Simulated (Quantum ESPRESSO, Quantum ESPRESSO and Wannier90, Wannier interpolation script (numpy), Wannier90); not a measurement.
# Strain and the Hall conductivities of SiRu

Aim: follow the Hall conductivities of SiRu as the cell is strained.

Method: PBE, plane waves, spinors with spin–orbit coupling; Wannier interpolation, in Quantum ESPRESSO and Wannier90.

### 1. Starting point

The structure is cubic, space group Pm-3m (No. 221). The conventional cell has a = 2.916 Å, b = 2.916 Å, c = 2.916 Å, α = 90.00°, β = 90.00°, γ = 90.00°. Nearest to Si lie 8 Ru at 2.53 Å. Nearest to Ru lie 8 Si at 2.53 Å. Farther neighbours are not listed.

Coordinates:

```cif
data_structure
_symmetry_space_group_name_H-M 'P 1'
_symmetry_Int_Tables_number 1
_cell_length_a 2.9161
_cell_length_b 2.9161
_cell_length_c 2.9161
_cell_angle_alpha 90.000
_cell_angle_beta 90.000
_cell_angle_gamma 90.000
_cell_volume 24.80
loop_
_atom_site_label
_atom_site_type_symbol
_atom_site_fract_x
_atom_site_fract_y
_atom_site_fract_z
_atom_site_occupancy
Si1 Si 0.50000 0.50000 0.50000 1
Ru2 Ru 0.00000 0.00000 0.00000 1
```

The cell is taken from the Materials Project. The cell comes from a database of computed structures and need not be a phase that has been made.

### 2. The state with spin–orbit coupling, Quantum ESPRESSO

A spin Hall current needs spin–orbit coupling here, so the states are spinors from the start. The run fixes the density and the energy scale for the windows of the Wannier step.

File scf.in:

```
&control
  calculation = 'scf', prefix = 'w', outdir = './tmp', pseudo_dir = './pseudo'
/
&system
  ibrav = 0, nat = 2, ntyp = 2
  ecutwfc = 71
  occupations = 'smearing', smearing = 'fd', degauss = 0.003675
  nbnd = 37
  noncolin = .true., lspinorb = .true.
/
&electrons
  conv_thr = 1e-09, mixing_beta = 0.4, mixing_mode = 'plain', electron_maxstep = 100
/
CELL_PARAMETERS angstrom
 2.91612407 0.00000000 0.00000000
 0.00000000 2.91612407 0.00000000
 0.00000000 0.00000000 2.91612407
ATOMIC_SPECIES
 Si 1.0 Si.upf
 Ru 1.0 Ru.upf
ATOMIC_POSITIONS crystal
 Si 0.50000000 0.50000000 0.50000000
 Ru 0.00000000 0.00000000 0.00000000
K_POINTS automatic
 7 7 7 0 0 0
```

On the command line:

```sh
$ OMP_NUM_THREADS=1 mpirun -n 4 pw.x -nk 4 -in scf.in > scf.out
```

Output:

```text
[excerpt: banner, timings and solver notes left out]
Program PWSCF v.7.5 starts
     bravais-lattice index     =            0
     lattice parameter (alat)  =       5.5107  a.u.
     unit-cell volume          =     167.3457 (a.u.)^3
     number of atoms/cell      =            2
     number of atomic types    =            2
     number of electrons       =        20.00
     number of Kohn-Sham states=           37
[...]
Called by electrons:
     Called by c_bands:
     Called by *egterg:
     Called by h_psi:
                                        0.00s GPU  (     169 calls)
     General routines
     Parallel routines
=------------------------------------------------------------------------------=
   JOB DONE.
=------------------------------------------------------------------------------=
=------------------------------------------------------------------------------=
   JOB DONE.
=------------------------------------------------------------------------------=
[key lines of the parts left out:]
!    total energy              =    -210.70299415 Ry
the Fermi energy is    19.6176 ev
convergence has been achieved in   9 iterations
```

The job ended after 7 s (4 MPI ranks of Arm Neoverse V2, shared host; 28 s of CPU time).

Numbers from this step:

- Fermi energy: 19.62 eV

The run, held to time reversal, converged; its Fermi energy lies at 19.62 eV on this program's zero.

### 3. Non-self-consistent run

This interface needs every point of a uniform mesh, without symmetry, and many empty states for the outer window.

File nscf.in:

```
&control
  calculation = 'nscf', prefix = 'w', outdir = './tmp', pseudo_dir = './pseudo', verbosity = 'low'
/
&system
  ibrav = 0, nat = 2, ntyp = 2
  ecutwfc = 71
  occupations = 'smearing', smearing = 'fd', degauss = 0.003675
  nbnd = 62
  noncolin = .true., lspinorb = .true.
  nosym = .true., noinv = .true.
/
&electrons
  conv_thr = 1e-09, mixing_beta = 0.4, mixing_mode = 'plain', electron_maxstep = 100, diago_full_acc = .true.
/
CELL_PARAMETERS angstrom
 2.91612407 0.00000000 0.00000000
 0.00000000 2.91612407 0.00000000
 0.00000000 0.00000000 2.91612407
ATOMIC_SPECIES
 Si 1.0 Si.upf
 Ru 1.0 Ru.upf
ATOMIC_POSITIONS crystal
 Si 0.50000000 0.50000000 0.50000000
 Ru 0.00000000 0.00000000 0.00000000
K_POINTS crystal
125
 0.0000000000 0.0000000000 0.0000000000 0.00800000
 0.0000000000 0.0000000000 0.2000000000 0.00800000
 0.0000000000 0.0000000000 0.4000000000 0.00800000
 ... (the rest of the uniform mesh)
```

On the command line:

```sh
$ OMP_NUM_THREADS=1 mpirun -n 4 pw.x -nk 4 -in nscf.in > nscf.out
```

Output:

```text
[excerpt: banner, timings and solver notes left out]
[banner, memory and clock lines left out]
     bravais-lattice index     =            0
     lattice parameter (alat)  =       5.5107  a.u.
     unit-cell volume          =     167.3457 (a.u.)^3
     number of atoms/cell      =            2
     number of atomic types    =            2
     number of electrons       =        20.00
     number of Kohn-Sham states=           62
     kinetic-energy cutoff     =      71.0000  Ry
     charge density cutoff     =     284.0000  Ry
[...]
Dense  grid:    13517 G-vectors     FFT dimensions: (  30,  30,  30)
     The potential is recalculated from file :
     ./tmp/w.save/charge-density
     Starting wfcs are   28 randomized atomic wfcs +   34 random wfcs
     Band Structure Calculation
     End of band structure calculation
     Number of k-points >= 100: set verbosity='high' to print the bands.
     the Fermi energy is    19.5593 ev
     (compare with:    19.6176 eV, computed in scf)
     XML data file, pseudopotentials, collected wavefunctions
                                        0.00s GPU  (    1173 calls)
                                        0.00s GPU  (    1173 calls)
```

It took 75 s on 4 MPI ranks.

### 4. Overlaps, projections and spin matrices

Overlaps between neighbouring points give spreads and the position operator; the spin matrices serve the spin current.

File pw2wan.in:

```
&inputpp
  outdir = './tmp', prefix = 'w', seedname = 'w'
  write_mmn = .true., write_amn = .true., write_spn = .true., spn_formatted = .true.
/
```

On the command line:

```sh
$ OMP_NUM_THREADS=1 mpirun -n 4 pw2wannier90.x -in pw2wan.in > pw2wannier90.out
```

Output:

```text
[excerpt: banner, timings and solver notes left out]
[banner, memory and clock lines left out]
     Reading nscf_save data
     ./tmp/w.save/
     IMPORTANT: XC functional enforced from input :
     Exchange-correlation= PBE
                           (   1   4   3   4   0   0   0)
     Any further DFT definition will be discarded
     Please, verify this is what you really want
     Reading collected, re-writing distributed wavefunctions
      Spin CASE ( non-collinear )
  Wannier mode is: standalone
  -----------------
  *** Reading nnkp
  -----------------
[...]
0.500000    0.500000    0.500000  1  1  1    1.000000
[... cut ...]
  *** Compute  A projections
  Number of local k points =      125
  AMN calculated
  ---------------
  *** Compute  M
  ---------------
  Number of local k points =      125
  MMN calculated
  ------------------
  *** Compute  Spin
  ------------------
  Number of local k points =      125
  SPIN calculated
  *** Orbital terms are not computed
  *** SHC terms are not computed
  ----------------
  *** Write bands
  ----------------
  *** Plot info is not printed
  *** Parity info is not printed
  ------------
  *** Stop pp
  ------------
     Internal routines:
     Internal routines:
```

The job ended after 19 s (4 MPI ranks; 74 s of CPU time).

### 5. Subspace and localisation

Wannier90 first disentangles the subspace, then fixes the gauge.

File w.win:

```
num_wann = 26
num_bands = 54
exclude_bands = 1-8
dis_win_max = 55.92
dis_froz_max = 22.62
dis_num_iter = 200
dis_conv_tol = 1e-7
dis_mix_ratio = 0.8
num_iter = 200
conv_tol = 1e-6
conv_window = 4
num_print_cycles = 50
guiding_centres = true
spinors = true
spn_formatted = true
write_u_matrices = true
begin projections
f=0.500000,0.500000,0.500000:s;p
f=0.000000,0.000000,0.000000:s;p;d
end projections
begin unit_cell_cart
ang
 2.91612407 0.00000000 0.00000000
 0.00000000 2.91612407 0.00000000
 0.00000000 0.00000000 2.91612407
end unit_cell_cart
begin atoms_frac
Si 0.50000000 0.50000000 0.50000000
Ru 0.00000000 0.00000000 0.00000000
end atoms_frac
mp_grid = 5 5 5
begin kpoints
 0.0000000000 0.0000000000 0.0000000000
 0.0000000000 0.0000000000 0.2000000000
 0.0000000000 0.0000000000 0.4000000000
 ... (the rest of the uniform mesh)
end kpoints
```

On the command line:

```sh
$ OMP_NUM_THREADS=1 mpirun -n 4 wannier90.x w > wannier90.out
```

Output:

```text
[excerpt: banners, tables of k-points and intermediate centres left out]
                                    SYSTEM
                                    ------
                              Lattice Vectors (Ang)
                    a_1     2.916124   0.000000   0.000000
                    a_2     0.000000   2.916124   0.000000
                    a_3     0.000000   0.000000   2.916124
                   Unit Cell Volume:      24.79808  (Ang^3)
                        Reciprocal-Space Vectors (Ang^-1)
                    b_1     2.154636   0.000000   0.000000
[...]
 All done: wannier90 exiting
```

This step gave:

```yaml
gauge_invariant_spread: 21.80 Å²
diagonal_spread: 0.01410 Å²
off_diagonal_spread: 6.471 Å²
total_spread: 28.28 Å²
```

Interpolated by postw90 (geninterp) along a path through the zone, the model misses the run's bands near the Fermi energy by 13 meV r.m.s. (78 meV at most).

### 6. Sums over the zone

Now the model is summed over the zone. Several meshes show the convergence; the finer ones use the symmetry of the state to skip equivalent points.

A script takes Wannier90's subspace and gauge as they are, with no iterations of its own, and reads the exact spin matrices. Pairs of states closer than 0.02 eV are damped in the spin and orbital sums (the key broadening serves the optics alone). Meshes are rounded to multiples of the Wannier mesh, and the results are averaged over the point group, which imposes its zeros and equalities. 

File berry.in:

```
seed = w
model = wannier90
reduce_mesh = true
fermi_energy = 19.61757
temperature = 300
threads = 4
electrons = 12
meshes = 25 25 25  55 55 55  85 85 85
outer_window = 6.35 55.92
frozen_window = 6.35 22.62
broadening = 0.1
```

On the command line:

```sh
$ python berry.py berry.in
```

Output:

```text
Wannier interpolation of Berry-phase quantities

 bands 54, functions 26, k-points 125 (5 5 5), neighbours 6
 states in the outer window: 48 to 52; frozen: 12 to 18
 subspace: Omega_I = 21.7978 A^2 [...]; least singular value of the projections 1.61e-01; [...]; share on the trial orbitals 0.9802
 total spread 28.2829 A^2
   n      centre (A)                     spread (A^2)
   1    1.7653    1.8034    1.6477     1.0146
   2    1.6362    1.1387    1.1180     1.0168
   3    1.4785    1.4732    0.9621     1.0284
   4    1.6158    1.3311    1.9137     1.0210
   5    0.9896    1.5479    1.6016     1.0183
   6    0.9616    1.4468    1.4512     1.0246
[...]
sums are averaged over 96 operations of the point group (48 with time reversal)
 Fermi level of the model for 12 electrons at 300 K: 19.8628 eV (+245 meV from the typed one)
 model ready after 3 s

 anomalous Hall conductivity at the Fermi level (S/cm)
   mesh            T = 0: yz          zx          xy    |  T: yz          zx          xy       seconds   points summed
   25   25   25          0.0         0.0         0.0  |         0.0         0.0         0.0       4.7     15625
   55   55   55          0.0         0.0         0.0  |         0.0         0.0         0.0       2.2      7000
   85   85   85          0.0         0.0         0.0  |         0.0         0.0         0.0       6.0     20625
 mesh 25 25 25: spin Hall z:xy x:yz y:zx     330.7     330.7     330.7; orbital    1695.9    1695.9    1695.9; Nernst   0.000   0.000   0.000
 mesh 55 55 55: spin Hall z:xy x:yz y:zx     375.8     375.8     375.8; orbital    1682.6    1682.6    1682.6; Nernst   0.000   0.000   0.000
 mesh 85 85 85: spin Hall z:xy x:yz y:zx     345.6     345.6     345.6; orbital    1680.0    1680.0    1680.0; Nernst   0.000   0.000   0.000
 largest part removed by the averaging on the shifted mesh 25 25 25 (noise of model and mesh): ahc 9, shc 32, ohc 131

 at the Fermi level, T = 300 K: states below 12.001, density of states 0.247 /eV a cell
[...]
plasma energies xx yy zz (eV):    5.549    5.549    5.549
[...]
spin Hall conductivity ((hbar/e) S/cm); rows current, columns field
   x         0.0        0.0        0.0
             0.0        0.0      345.6
             0.0     -345.6        0.0
   y         0.0        0.0     -345.6
             0.0        0.0        0.0
           345.6        0.0        0.0
   z         0.0      345.6        0.0
          -345.6        0.0        0.0
             0.0        0.0        0.0
 orbital (atom-centred) Hall conductivity ((hbar/e) S/cm); rows current, columns field
   x         0.0        0.0        0.0
             0.0        0.0     1680.0
             0.0    -1680.0        0.0
   y         0.0        0.0    -1680.0
             0.0        0.0        0.0
          1680.0        0.0        0.0
   z         0.0     1680.0        0.0
         -1680.0        0.0        0.0
             0.0        0.0        0.0
[...]
done after 16 s
```

Elapsed: 16 s, on 4 threads; peak memory 0.4 GiB; 57 s of CPU time.

Counting electrons on the dense mesh moves the Fermi energy by +245 meV from the typed one; the mesh and smearing of the self-consistent run and the miss of the model all enter. All sums of the script use the moved value.

The model follows the run's bands within 1.5 eV of the Fermi energy to 13 meV r.m.s. and 78 meV at worst, inside the 50 and 400 meV that were set as limits.

On the meshes from coarse to fine the spin Hall component z:xy at 300 K reads 331, 376 and 346 (hbar/e) S/cm. The last step changes it by about 9 %.

T = 300 K, mesh [85, 85, 85]. The spin Hall conductivity, z:xy = x:yz = y:zx by shift of the Fermi energy, zero at the neutral filling:

| shift of the Fermi energy (eV) | spin Hall conductivity, z:xy = x:yz = y:zx ((hbar/e) S/cm) |
| --- | --- |
| -1.50 | 234 |
| -1.40 | 211 |
| -1.35 | 166 |
| -1.25 | 102 |
| -1.20 | 102 |
| -1.10 | 58.5 |
| -1.00 | 55 |
| -0.95 | 56.2 |
| -0.85 | 61.2 |
| -0.75 | 95.7 |
| -0.70 | 112 |
| -0.60 | 123 |
| -0.55 | 125 |
| -0.45 | 138 |
| -0.35 | 182 |
| -0.30 | 212 |
| -0.20 | 344 |
| -0.10 | 475 |
| -0.05 | 451 |
| 0.00 | 346 |
| 0.05 | 209 |
| 0.10 | 103 |
| 0.20 | 18.7 |
| 0.30 | 1.5 |
| 0.35 | 5.3 |
| 0.45 | 13.4 |
| 0.55 | 48.2 |
| 0.60 | 70.5 |
| 0.70 | 84.5 |
| 0.75 | 75.2 |
| 0.85 | 57.8 |
| 0.95 | 64.8 |
| 1.00 | 76.4 |
| 1.10 | 138 |
| 1.20 | 254 |
| 1.25 | 298 |
| 1.35 | 182 |
| 1.40 | 119 |
| 1.50 | 47.9 |

### 7. The state with spin–orbit coupling, Quantum ESPRESSO

The cell is changed (volume strain -0.080, counted from the unstrained cell), and the chain is run anew.

The cell differs from the one that the last finished run ended in (a 2.916 → 2.836 Å, b 2.916 → 2.836 Å, c 2.916 → 2.836 Å).

scf.in, as its differences from that of step 2:

```diff
@@ -14,5 +14,5 @@
 CELL_PARAMETERS angstrom
- 2.91612407 0.00000000 0.00000000
- 0.00000000 2.91612407 0.00000000
- 0.00000000 0.00000000 2.91612407
+ 2.83618969 0.00000000 0.00000000
+ 0.00000000 2.83618969 0.00000000
+ 0.00000000 0.00000000 2.83618969
 ATOMIC_SPECIES
```

On the command line:

```sh
$ OMP_NUM_THREADS=1 mpirun -n 4 pw.x -nk 4 -in scf.in > scf.out
```

Output:

```text
[excerpt: banner, timings and solver notes left out]
[banner, memory and clock lines left out]
     bravais-lattice index     =            0
     lattice parameter (alat)  =       5.3596  a.u.
     unit-cell volume          =     153.9581 (a.u.)^3
     number of atoms/cell      =            2
     number of atomic types    =            2
     number of electrons       =        20.00
     number of Kohn-Sham states=           37
[...]
The total energy is F=E-TS. E is the sum of the following terms:
     one-electron contribution =     -49.36103683 Ry
     hartree contribution      =      39.55024856 Ry
     xc contribution           =     -37.72890328 Ry
     ewald contribution        =    -163.14448278 Ry
     convergence has been achieved in  10 iterations
     XML data file, charge density, pseudopotentials, collected wavefunctions
                                        0.00s GPU  (     197 calls)
                                        0.00s GPU  (     197 calls)
[key lines of the parts left out:]
!    total energy              =    -210.68481256 Ry
the Fermi energy is    21.7331 ev
```

The job ended after 7.8 s (4 MPI ranks; 31 s of CPU time).

Read from the output:

- Fermi energy: 21.73 eV

The run, held to time reversal, converged; its Fermi energy lies at 21.73 eV on this program's zero.

### 8. Wannier90

Wannier90 is run for this member, with up to 200 localisation steps.

w.win, as its differences from that of step 5:

```diff
@@ -3,4 +3,4 @@
 exclude_bands = 1-8
-dis_win_max = 55.92
-dis_froz_max = 22.62
+dis_win_max = 59.93
+dis_froz_max = 24.73
 dis_num_iter = 200
@@ -22,5 +22,5 @@
 ang
- 2.91612407 0.00000000 0.00000000
- 0.00000000 2.91612407 0.00000000
- 0.00000000 0.00000000 2.91612407
+ 2.83618969 0.00000000 0.00000000
+ 0.00000000 2.83618969 0.00000000
+ 0.00000000 0.00000000 2.83618969
 end unit_cell_cart
```

On the command line:

```sh
$ OMP_NUM_THREADS=1 mpirun -n 4 wannier90.x w > wannier90.out
```

Output:

```text
[excerpt: banners, tables of k-points and intermediate centres left out]
                                    SYSTEM
                                    ------
                              Lattice Vectors (Ang)
                    a_1     2.836190   0.000000   0.000000
                    a_2     0.000000   2.836190   0.000000
                    a_3     0.000000   0.000000   2.836190
                   Unit Cell Volume:      22.81423  (Ang^3)
                        Reciprocal-Space Vectors (Ang^-1)
                    b_1     2.215361   0.000000   0.000000
[...]
 All done: wannier90 exiting
```

Numbers from this step:

* gauge-invariant spread: 21.35 Å²
* diagonal spread: 0.01596 Å²
* off-diagonal spread: 6.365 Å²
* total spread: 27.73 Å²

Interpolated by postw90 (geninterp) along a path through the zone, the model misses the run's bands near the Fermi energy by 15 meV r.m.s. (101 meV at most).

(Part 1 of 2 ends here.)

[Logs and program files are shortened in this print: banners, set-up blocks, solver, clock and traceback lines can be left out without a mark of their own.]

[Logs are printed without paths, hosts, clocks, repeated set-up lines and the standing remarks that a program may print on its own settings, such as how far it seeks lower states.]

[Hosts, paths, dates, database ids (printed as entryN), source tags and the programs' standing remarks are cut or masked in the printed files.]

[Where a cell is said to come from a database of computed structures, the database is the Materials Project.]

[Lattice constants of own cells that a recipe calls measured were typed without a cited source.]
